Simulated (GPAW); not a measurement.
## Optical spectrum of CdS (Greenockite), level by level

Aim: to see which settings the spectrum of CdS (Greenockite) depends on, and what each costs. The cell comes from an older database entry, whose edges can differ from later determinations, mostly by under a per cent.

Calculated with GPAW 26.7.0; DFT, LDA, plane-wave PAW (GPAW data sets), scalar-relativistic, RPA, optical limit.

The database entry behind the starting cell differs from later determinations by our own check (about 0.35 % long), so it need not match the best structure at ambient conditions.

### Step 1. The starting structure

The structure is hexagonal, space group P6_3mc (No. 186). The conventional cell has a = 4.150 Å, b = 4.150 Å, c = 6.737 Å, α = 90.00°, β = 90.00°, γ = 120.00°. Nearest to Cd lie 4 S at 2.53 to 2.54 Å. Nearest to S lie 4 Cd at 2.53 to 2.54 Å. Farther neighbours and most contacts between anions are not listed.

Coordinates:

```cif
data_structure
_symmetry_space_group_name_H-M 'P6_3mc'
_symmetry_Int_Tables_number 186
_cell_length_a 4.1500
_cell_length_b 4.1500
_cell_length_c 6.7370
_cell_angle_alpha 90.000
_cell_angle_beta 90.000
_cell_angle_gamma 120.000
_cell_volume 100.48
loop_
_atom_site_label
_atom_site_type_symbol
_atom_site_symmetry_multiplicity
_atom_site_Wyckoff_symbol
_atom_site_fract_x
_atom_site_fract_y
_atom_site_fract_z
_atom_site_occupancy
Cd1 Cd 2 b 0.66667 0.33333 0.50000 1
S1 S 2 b 0.66667 0.33333 0.87500 1
```

### Step 2. Ground state

The self-consistent density comes first; it also tells whether there is a gap, which decides the occupations and the need for a Drude term.

This step: DFT, LDA, plane-wave PAW (GPAW data sets), scalar-relativistic, ground state (GPAW 26.7.0).

gs.py reads:

```python
from ase import Atoms
from ase.dft.bandgap import bandgap
from gpaw import GPAW, PW, FermiDirac

atoms = Atoms(['Cd', 'Cd', 'S', 'S'],
              cell=[[4.149999999997, 0.000000000000, 0.000000000000],
                    [-2.074999999998, 3.594005425703, 0.000000000000],
                    [0.000000000000, 0.000000000000, 6.737000000000]],
              scaled_positions=[[0.666666666667, 0.333333333333, 0.500000000000],
                                [0.333333333333, 0.666666666667, 0.000000000000],
                                [0.666666666667, 0.333333333333, 0.875000000000],
                                [0.333333333333, 0.666666666667, 0.375000000000]],
              pbc=[True, True, True])
atoms.calc = GPAW(mode=PW(500), xc='LDA', kpts={'size': (6, 6, 4), 'gamma': True},
                  occupations=FermiDirac(0.05), maxiter=150, txt='gs.txt')
print('energy (eV)', atoms.get_potential_energy())
print('Fermi level (eV)', atoms.calc.get_fermi_level())
print('valence electrons', atoms.calc.get_number_of_electrons())
print('gap (eV)', bandgap(atoms.calc, output=None)[0])
print('direct gap (eV)', bandgap(atoms.calc, direct=True, output=None)[0])
atoms.calc.write('gs.gpw')
```

Run with:

```bash
$ OMP_NUM_THREADS=1 python gs.py
```

Numbers of over 12 decimals in the logs are rounded to 6 here.

The program printed:

```text
__  _  _
 | _ |_)|_||  |
 |__||  | ||/\| - 26.7.0

Versions:
  Python: 3.12.14
  ASE:    3.29.0
  Numpy:  2.5.5
  Scipy:  1.18.1
  Libxc:  7.0.0

Input parameters:
  mode=PW(ecut=500.0),
  kpts=MonkhorstPack(size=(6, 6, 4), gamma=True),
  maxiter=150,
  occupations=Occupations(name='fermi-dirac', width=0.05, fixmagmom=False),
  xc=XC(name='LDA')

Diagonalizing LCAO Hamiltonian
Converting LCAO to pw mode

            S

[...]
|         10 |        -3.960 |     2.000 |
|         11 |        -3.625 |     2.000 |
[...]
|         24 |        10.551 |     0.000 |
|         25 |        10.590 |     0.000 |

Gap: 0.894 eV
Transition (v -> c):
  (s=0, k=0, n=17, [0.00, 0.00, 0.00]) -> (s=0, k=0, n=18, [0.00, 0.00, 0.00])
No difference between direct/indirect transitions

--- standard output ---
energy (eV) -15.177318
Fermi level (eV) 3.663887
valence electrons 36.0
gap (eV) 0.894334
direct gap (eV) 0.894334
[key lines of the parts left out:]
Converged in 8 steps
Free energy:     -15.177320
dipole moment: (-0.000005, -0.000019, -19.087776)  # |e|*Ang
```

Wall time 23 s (1 thread of Arm Neoverse V2, shared host); peak memory 0.18 GiB.

This step gave:

- energy: -15.18 eV
- Fermi energy: 3.664 eV
- gap on the k-mesh: 0.8943 eV
- direct gap on the mesh: 0.8943 eV
- electrons: 36

There is a gap, 0.89 eV on this mesh (points off the mesh can give less), so no carriers' term is needed.

### Step 3. Bands for the response

The response needs many more empty bands than the density does.

This step: DFT, LDA, plane-wave PAW (GPAW data sets), scalar-relativistic, bands at fixed density (GPAW 26.7.0).

nscf.py reads:

```python
from ase.dft.bandgap import bandgap
from gpaw import GPAW, FermiDirac

calc = GPAW('gs.gpw').fixed_density(kpts={'size': (12, 12, 6), 'gamma': True}, nbands=72, convergence={'bands': 66},
                                    occupations=FermiDirac(0.001), txt='nscf.txt')
print('gap (eV)', bandgap(calc, output=None)[0])
print('direct gap (eV)', bandgap(calc, direct=True, output=None)[0])
print('top band over the Fermi level (eV)', min(calc.get_eigenvalues(kpt=k)[65] for k in range(len(calc.get_ibz_k_points()))) - calc.get_fermi_level())
calc.write('full.gpw', mode='all')
```

Run with:

```bash
$ OMP_NUM_THREADS=1 python nscf.py
```

The program printed:

```text
Diagonalizing LCAO Hamiltonian
Converting LCAO to pw mode
convergence criteria:
- Maximum integral of absolute [eigenst]ate change: 4e-08 eV^2 / valence electron
maximum number of iterations: 150

SCF iterations
|iter     |      energy | eigst |  dens |
|iter:   1||             | +3.58 |       |
|iter:   2||             | +2.34 |       |
|iter:   3||             | +1.31 |       |
[...]
|iter:  24||             | -7.19 |       |
|iter:  25||             | -7.39 |       |
|iter:  26||             | -7.59c|       |
SCF steps: 26
  __  _  _
 | _ |_)|_||  |
 |__||  | ||/\| - 26.7.0

Versions:
  Python: 3.12.14
  ASE:    3.29.0
  Numpy:  2.5.5
  Scipy:  1.18.1
  Libxc:  7.0.0

Input parameters:
  mode=PW(ecut=500.0),
  convergence={'bands': 66},
  gpts=array([24, 24, 35]),
  kpts=MonkhorstPack(size=(12, 12, 6), gamma=True),
  maxiter=150,
  nbands=72,
  occupations=Occupations(name='fermi-dirac', width=0.001, fixmagmom=False),
  parallel={},
  xc=XC(name='LDA')

--- standard output ---
gap (eV) 0.894334
direct gap (eV) 0.894334
top band over the Fermi level (eV) 29.650874216564
```

Run time: 12 min. Hardware: 1 thread; peak memory 0.52 GiB.

### Step 4. Dielectric function, RPA

Local fields let the induced charge screen the field inside the cell, which as a rule lowers ε, most along directions where the density is uneven.

This step: DFT, LDA, plane-wave PAW (GPAW data sets), scalar-relativistic, RPA, optical limit (GPAW 26.7.0).

df.py reads:

```python
from gpaw.response.df import DielectricFunction

df = DielectricFunction('full.gpw', frequencies={'type': 'nonlinear', 'domega0': 0.03, 'omega2': 8},
                        ecut=50,
                        eta=0.15,
                        nbands=66,
                        txt='df.txt')
for direction in ['x', 'z']:
    df.get_dielectric_function(xc='RPA', direction=direction, filename=f'df_{direction}.csv')
```

Run with:

```bash
$ OMP_NUM_THREADS=1 python df.py
```

The program printed:

```text
Using integrator: PointIntegrator
NonLinearFrequencyDescriptor(from 0.000 to 46.548 eV, 456 points)
Nonperiodic BCs:  [False False False]
Using integrator: PointIntegrator
NonLinearFrequencyDescriptor(from 0.000 to 46.548 eV, 456 points)
Nonperiodic BCs:  [False False False]

Calculating chi0 body with:
    Ground state adapter containing:
    Number of spins: 1
    Number of kpoints: 864
    Number of irreducible kpoints: 100
    Number of completely occupied states: 18
    Number of partially occupied states: 18

    Linear response parametrization:
    q_c: [0.0, 0.0, 0.0]
[...]
Calculating chi0 optical extensions with:
    Ground state adapter containing:
    Number of spins: 1
    Number of kpoints: 864
    Number of irreducible kpoints: 100
    Number of completely occupied states: 18
    Number of partially occupied states: 18

    Linear response parametrization:
    Number of frequency points: 456
    Planewave cutoff: 50.0
    Number of bands: 66
    Number of planewaves: 97
    Broadening (eta): 0.15
Integrating chi0 head and wings.

Symmetries of q_c:
    Direct symmetries (Uq -> q): 6
    Indirect symmetries (TUq -> q): 6
In total 12 allowed symmetries.

100 groups of equivalent kpoints. 88.425926% reduction.

Integral kind: spectral function wings
```

Elapsed: 68 s, on 1 thread; peak memory 0.46 GiB.

This step gave:

```
electronic dielectric constant ε∞, mean over x, y and z (by symmetry where fewer were run) : 6.434
centre of weight of the strongest loss peak in the window                                  : 16.39 eV
```

The Im ε has structure finer than the step of the table below, so its rows give means over 1 eV, whole bins alone (the curve runs from 0 to 29.5 eV). Peaks (eV: height): E ∥ x 4.5: 6.15, 5.1: 5.96, 6.6: 5.69; E ∥ z 1.5: 2.38, 4.6: 7.48, 5.2: 7.35, 6.5: 5.69, 7.9: 5.51.

Sum at mesh points, not converged in k; values under the direct gap are tails of Lorentzian lines. Table of Im ε by photon energy; means over each step:

| photon energy (eV) | E ∥ x | E ∥ z |
| --- | --- | --- |
| 1 | 0.907 | 0.984 |
| 2 | 1.77 | 1.84 |
| 3 | 2.70 | 2.52 |
| 4 | 5.13 | 5.42 |
| 5 | 5.42 | 6.42 |
| 6 | 4.96 | 4.26 |
| 7 | 4.90 | 4.94 |
| 8 | 4.52 | 4.76 |
| 9 | 2.73 | 2.54 |
| 10 | 1.85 | 1.95 |
| 11 | 1.53 | 1.49 |
| 12 | 1.17 | 1.06 |
| 13 | 0.889 | 0.915 |
| 14 | 0.860 | 1.00 |
| 15 | 0.685 | 0.743 |
| 16 | 0.562 | 0.560 |
| 17 | 0.529 | 0.472 |
| 18 | 0.480 | 0.421 |
| 19 | 0.471 | 0.463 |
| 20 | 0.425 | 0.445 |
| 21 | 0.406 | 0.389 |
| 22 | 0.362 | 0.363 |
| 23 | 0.319 | 0.321 |
| 24 | 0.298 | 0.299 |
| 25 | 0.290 | 0.294 |
| 26 | 0.289 | 0.277 |
| 27 | 0.255 | 0.222 |
| 28 | 0.220 | 0.201 |

### Step 5. Tetrahedron sum

Tetrahedron integration interpolates energies linearly between mesh points.

df.py: that of step 4 with these lines changed.

```diff
@@ -6,4 +6,5 @@
                         nbands=66,
+                        integrationmode='tetrahedron integration',
                         txt='df.txt')
-for direction in ['x', 'z']:
+for direction in ['x']:
     df.get_dielectric_function(xc='RPA', direction=direction, filename=f'df_{direction}.csv')
```

Run with:

```bash
$ OMP_NUM_THREADS=1 python df.py
```

The program printed:

```text
Using integrator: TetrahedronIntegrator
NonLinearFrequencyDescriptor(from 0.000 to 46.548 eV, 456 points)
Nonperiodic BCs:  [False False False]
Using integrator: TetrahedronIntegrator
NonLinearFrequencyDescriptor(from 0.000 to 46.548 eV, 456 points)
Nonperiodic BCs:  [False False False]

Calculating chi0 body with:
    Ground state adapter containing:
    Number of spins: 1
    Number of kpoints: 864
    Number of irreducible kpoints: 100
    Number of completely occupied states: 18
    Number of partially occupied states: 18

    Linear response parametrization:
[...]
100 groups of equivalent kpoints. 88.425926% reduction.

Calculating chi0 optical extensions with:
    Ground state adapter containing:
    Number of spins: 1
    Number of kpoints: 864
    Number of irreducible kpoints: 100
    Number of completely occupied states: 18
    Number of partially occupied states: 18

    Linear response parametrization:
    Number of frequency points: 456
    Planewave cutoff: 50.0
    Number of bands: 66
    Number of planewaves: 97
    Broadening (eta): 0.15
Integrating chi0 head and wings.

Symmetries of q_c:
    Direct symmetries (Uq -> q): 6
    Indirect symmetries (TUq -> q): 6
In total 12 allowed symmetries.

100 groups of equivalent kpoints. 88.425926% reduction.
```

Elapsed: 82 s, on 1 thread; peak memory 0.47 GiB.

Numbers from this step:

| Property | Result |
| --- | --- |
| electronic dielectric constant ε∞ along x | 7.702 |
| centre of weight of the strongest loss peak in the window | 16.99 eV |

The tetrahedron sum gives smoother curves; where it departs from the point sum, at least one of the two isn't converged on this mesh.

The Im ε has structure finer than the step of the table below, so its rows give means over 1 eV, whole bins alone (the curve runs from 0 to 29.5 eV). Peaks (eV: height): base run 4.5: 6.15, 5.1: 5.96, 6.6: 5.69; tetrahedron sum 4.6: 7.82.

The runs together. The Im ε by photon energy; means over each step:

| photon energy (eV) | base run | tetrahedron sum |
| --- | --- | --- |
| 1 | 0.907 | 0.866 |
| 2 | 1.77 | 3.47 |
| 3 | 2.70 | 4.14 |
| 4 | 5.13 | 6.59 |
| 5 | 5.42 | 7.04 |
| 6 | 4.96 | 5.69 |
| 7 | 4.90 | 4.92 |
| 8 | 4.52 | 4.78 |
| 9 | 2.73 | 2.90 |
| 10 | 1.85 | 1.85 |
| 11 | 1.53 | 1.58 |
| 12 | 1.17 | 1.12 |
| 13 | 0.889 | 0.895 |
| 14 | 0.860 | 0.858 |
| 15 | 0.685 | 0.704 |
| 16 | 0.562 | 0.573 |
| 17 | 0.529 | 0.544 |
| 18 | 0.480 | 0.495 |
| 19 | 0.471 | 0.485 |
| 20 | 0.425 | 0.432 |
| 21 | 0.406 | 0.411 |
| 22 | 0.362 | 0.357 |
| 23 | 0.319 | 0.314 |
| 24 | 0.298 | 0.286 |
| 25 | 0.290 | 0.286 |
| 26 | 0.289 | 0.291 |
| 27 | 0.255 | 0.250 |
| 28 | 0.220 | 0.223 |

ε∞ along x goes from 6.40 to 7.70 and the centre of weight of the strongest loss peak goes from 16.4 to 17.0 eV, at about the same cost with the bands' step included (this step alone took 82 s, against 68 s). The two runs hold different numbers of directions, so their times don't compare closely.

### Step 6. Long-range kernel, α = 0.5 with scissors of 1 eV

A model kernel that shifts strength to the edge, as excitons do.

This step: DFT, LDA, plane-wave PAW (GPAW data sets), scalar-relativistic, linear-response TDDFT with the long-range kernel, α = 0.5, optical limit (GPAW 26.7.0).

df.py reads:

```python
from gpaw.response.df import DielectricFunction

df = DielectricFunction('full.gpw', frequencies={'type': 'nonlinear', 'domega0': 0.03, 'omega2': 8},
                        ecut=50,
                        eta=0.15,
                        nbands=66,
                        eshift=1,
                        txt='df.txt')
for direction in ['x']:
    df.get_dielectric_function(xc='LR0.5', direction=direction, filename=f'df_{direction}.csv')
```

Run with:

```bash
$ OMP_NUM_THREADS=1 python df.py
```

The program printed:

```text
Using integrator: PointIntegrator
NonLinearFrequencyDescriptor(from 0.000 to 46.548 eV, 456 points)
Nonperiodic BCs:  [False False False]
Using integrator: PointIntegrator
NonLinearFrequencyDescriptor(from 0.000 to 46.548 eV, 456 points)
Nonperiodic BCs:  [False False False]

Calculating chi0 body with:
    Ground state adapter containing:
    Number of spins: 1
    Number of kpoints: 864
    Number of irreducible kpoints: 100
    Number of completely occupied states: 18
    Number of partially occupied states: 18

    Linear response parametrization:
    q_c: [0.0, 0.0, 0.0]
[...]
Calculating chi0 optical extensions with:
    Ground state adapter containing:
    Number of spins: 1
    Number of kpoints: 864
    Number of irreducible kpoints: 100
    Number of completely occupied states: 18
    Number of partially occupied states: 18

    Linear response parametrization:
    Number of frequency points: 456
    Planewave cutoff: 50.0
    Number of bands: 66
    Number of planewaves: 97
    Broadening (eta): 0.15
Integrating chi0 head and wings.

Symmetries of q_c:
    Direct symmetries (Uq -> q): 6
    Indirect symmetries (TUq -> q): 6
In total 12 allowed symmetries.

100 groups of equivalent kpoints. 88.425926% reduction.

Integral kind: spectral function wings
```

Elapsed: 66 s, on 1 thread; peak memory 0.46 GiB.

This step gave:

| Item | Value |
| --- | --- |
| electronic dielectric constant ε∞ along x | 6.208 |
| main peak of Im epsilon, first axis | 4.755 eV |
| centre of weight of the strongest loss peak in the window | 17.48 eV |

The Im ε has structure finer than the step of the table below, so its rows give means over 1 eV, whole bins alone (the curve runs from 0 to 29.5 eV). Peaks (eV: height): base run 4.5: 6.15, 5.1: 5.96, 6.6: 5.69; long-range kernel, α = 0.5 with scissors of 1 eV 4.7: 7.91.

The runs together. Im ε against photon energy; means over each step:

```csv
photon energy (eV),base run,"long-range kernel, α = 0.5 with scissors of 1 eV"
1,0.907,0.149
2,1.77,1.49
3,2.70,2.75
4,5.13,4.30
5,5.42,7.26
6,4.96,6.15
7,4.90,5.28
8,4.52,4.74
9,2.73,3.96
10,1.85,2.35
11,1.53,1.64
12,1.17,1.39
13,0.889,1.07
14,0.860,0.826
15,0.685,0.812
16,0.562,0.646
17,0.529,0.539
18,0.480,0.511
19,0.471,0.467
20,0.425,0.459
21,0.406,0.416
22,0.362,0.399
23,0.319,0.356
24,0.298,0.314
25,0.290,0.294
26,0.289,0.287
27,0.255,0.284
28,0.220,0.249
```

ε∞ along x goes from 6.40 to 6.21 and the centre of weight of the strongest loss peak goes from 16.4 to 17.5 eV, at about the same cost with the bands' step included (this step alone took 66 s, against 68 s). Kernel and scissors change together here, so their effects are mixed. The two runs hold different numbers of directions, so their times don't compare closely.

### Step 7. Another setting tried

In this try the input is made faulty on purpose, to show what that does.

This step: DFT, LDA, plane-wave PAW (GPAW data sets), scalar-relativistic, linear-response TDDFT with the alda2 kernel, optical limit (GPAW 26.7.0).

df.py reads:

```python
from gpaw.response.df import DielectricFunction

df = DielectricFunction('full.gpw', frequencies={'type': 'nonlinear', 'domega0': 0.03, 'omega2': 8},
                        ecut=50,
                        eta=0.15,
                        nbands=66,
                        txt='df.txt')
for direction in ['x']:
    df.get_dielectric_function(xc='ALDA2', direction=direction, filename=f'df_{direction}.csv')
```

Run with:

```bash
$ OMP_NUM_THREADS=1 python df.py
```

The program printed:

```text
Using integrator: PointIntegrator
NonLinearFrequencyDescriptor(from 0.000 to 46.548 eV, 456 points)
Nonperiodic BCs:  [False False False]
Using integrator: PointIntegrator
NonLinearFrequencyDescriptor(from 0.000 to 46.548 eV, 456 points)
Nonperiodic BCs:  [False False False]

Calculating chi0 body with:
    Ground state adapter containing:
    Number of spins: 1
    Number of kpoints: 864
    Number of irreducible kpoints: 100
    Number of completely occupied states: 18
    Number of partially occupied states: 18

    Linear response parametrization:
    q_c: [0.0, 0.0, 0.0]
    Number of frequency points: 456
    Planewave cutoff: 50.0
    Number of bands: 66
    Number of planewaves: 97
    Broadening (eta): 0.15

Integrating chi0 body.

Symmetries of q_c:
    Direct symmetries (Uq -> q): 6
    Indirect symmetries (TUq -> q): 6
In total 12 allowed symmetries.

100 groups of equivalent kpoints. 88.425926% reduction.

Integral kind: spectral function

Calculating chi0 optical extensions with:
    Ground state adapter containing:
    Number of spins: 1
    Number of kpoints: 864
    Number of irreducible kpoints: 100
    Number of completely occupied states: 18
    Number of partially occupied states: 18

    Linear response parametrization:
    Number of frequency points: 456
    Planewave cutoff: 50.0
    Number of bands: 66
    Number of planewaves: 97
    Broadening (eta): 0.15
Integrating chi0 head and wings.

Symmetries of q_c:
    Direct symmetries (Uq -> q): 6
    Indirect symmetries (TUq -> q): 6
In total 12 allowed symmetries.

100 groups of equivalent kpoints. 88.425926% reduction.

Integral kind: spectral function wings

--- standard output ---
[traceback left out]
AssertionError
```

Elapsed: 62 s, on 1 thread; peak memory 0.46 GiB.

The run ended with an error.

The fault put into the input: a kernel that the program lacks.

The cure is a kernel that the program knows, such as RPA or ALDA.

(Continued in part 2 of 2.)

[Machine, clock and banner lines and Python warnings are left out of the logs.]

[Logs are printed without paths, hosts, clocks, repeated set-up lines and the standing remarks that a program may print on its own settings, such as how far it seeks lower states.]

[Hosts, paths, dates, database ids (printed as entryN), source tags and the programs' standing remarks are cut or masked in the printed files.]
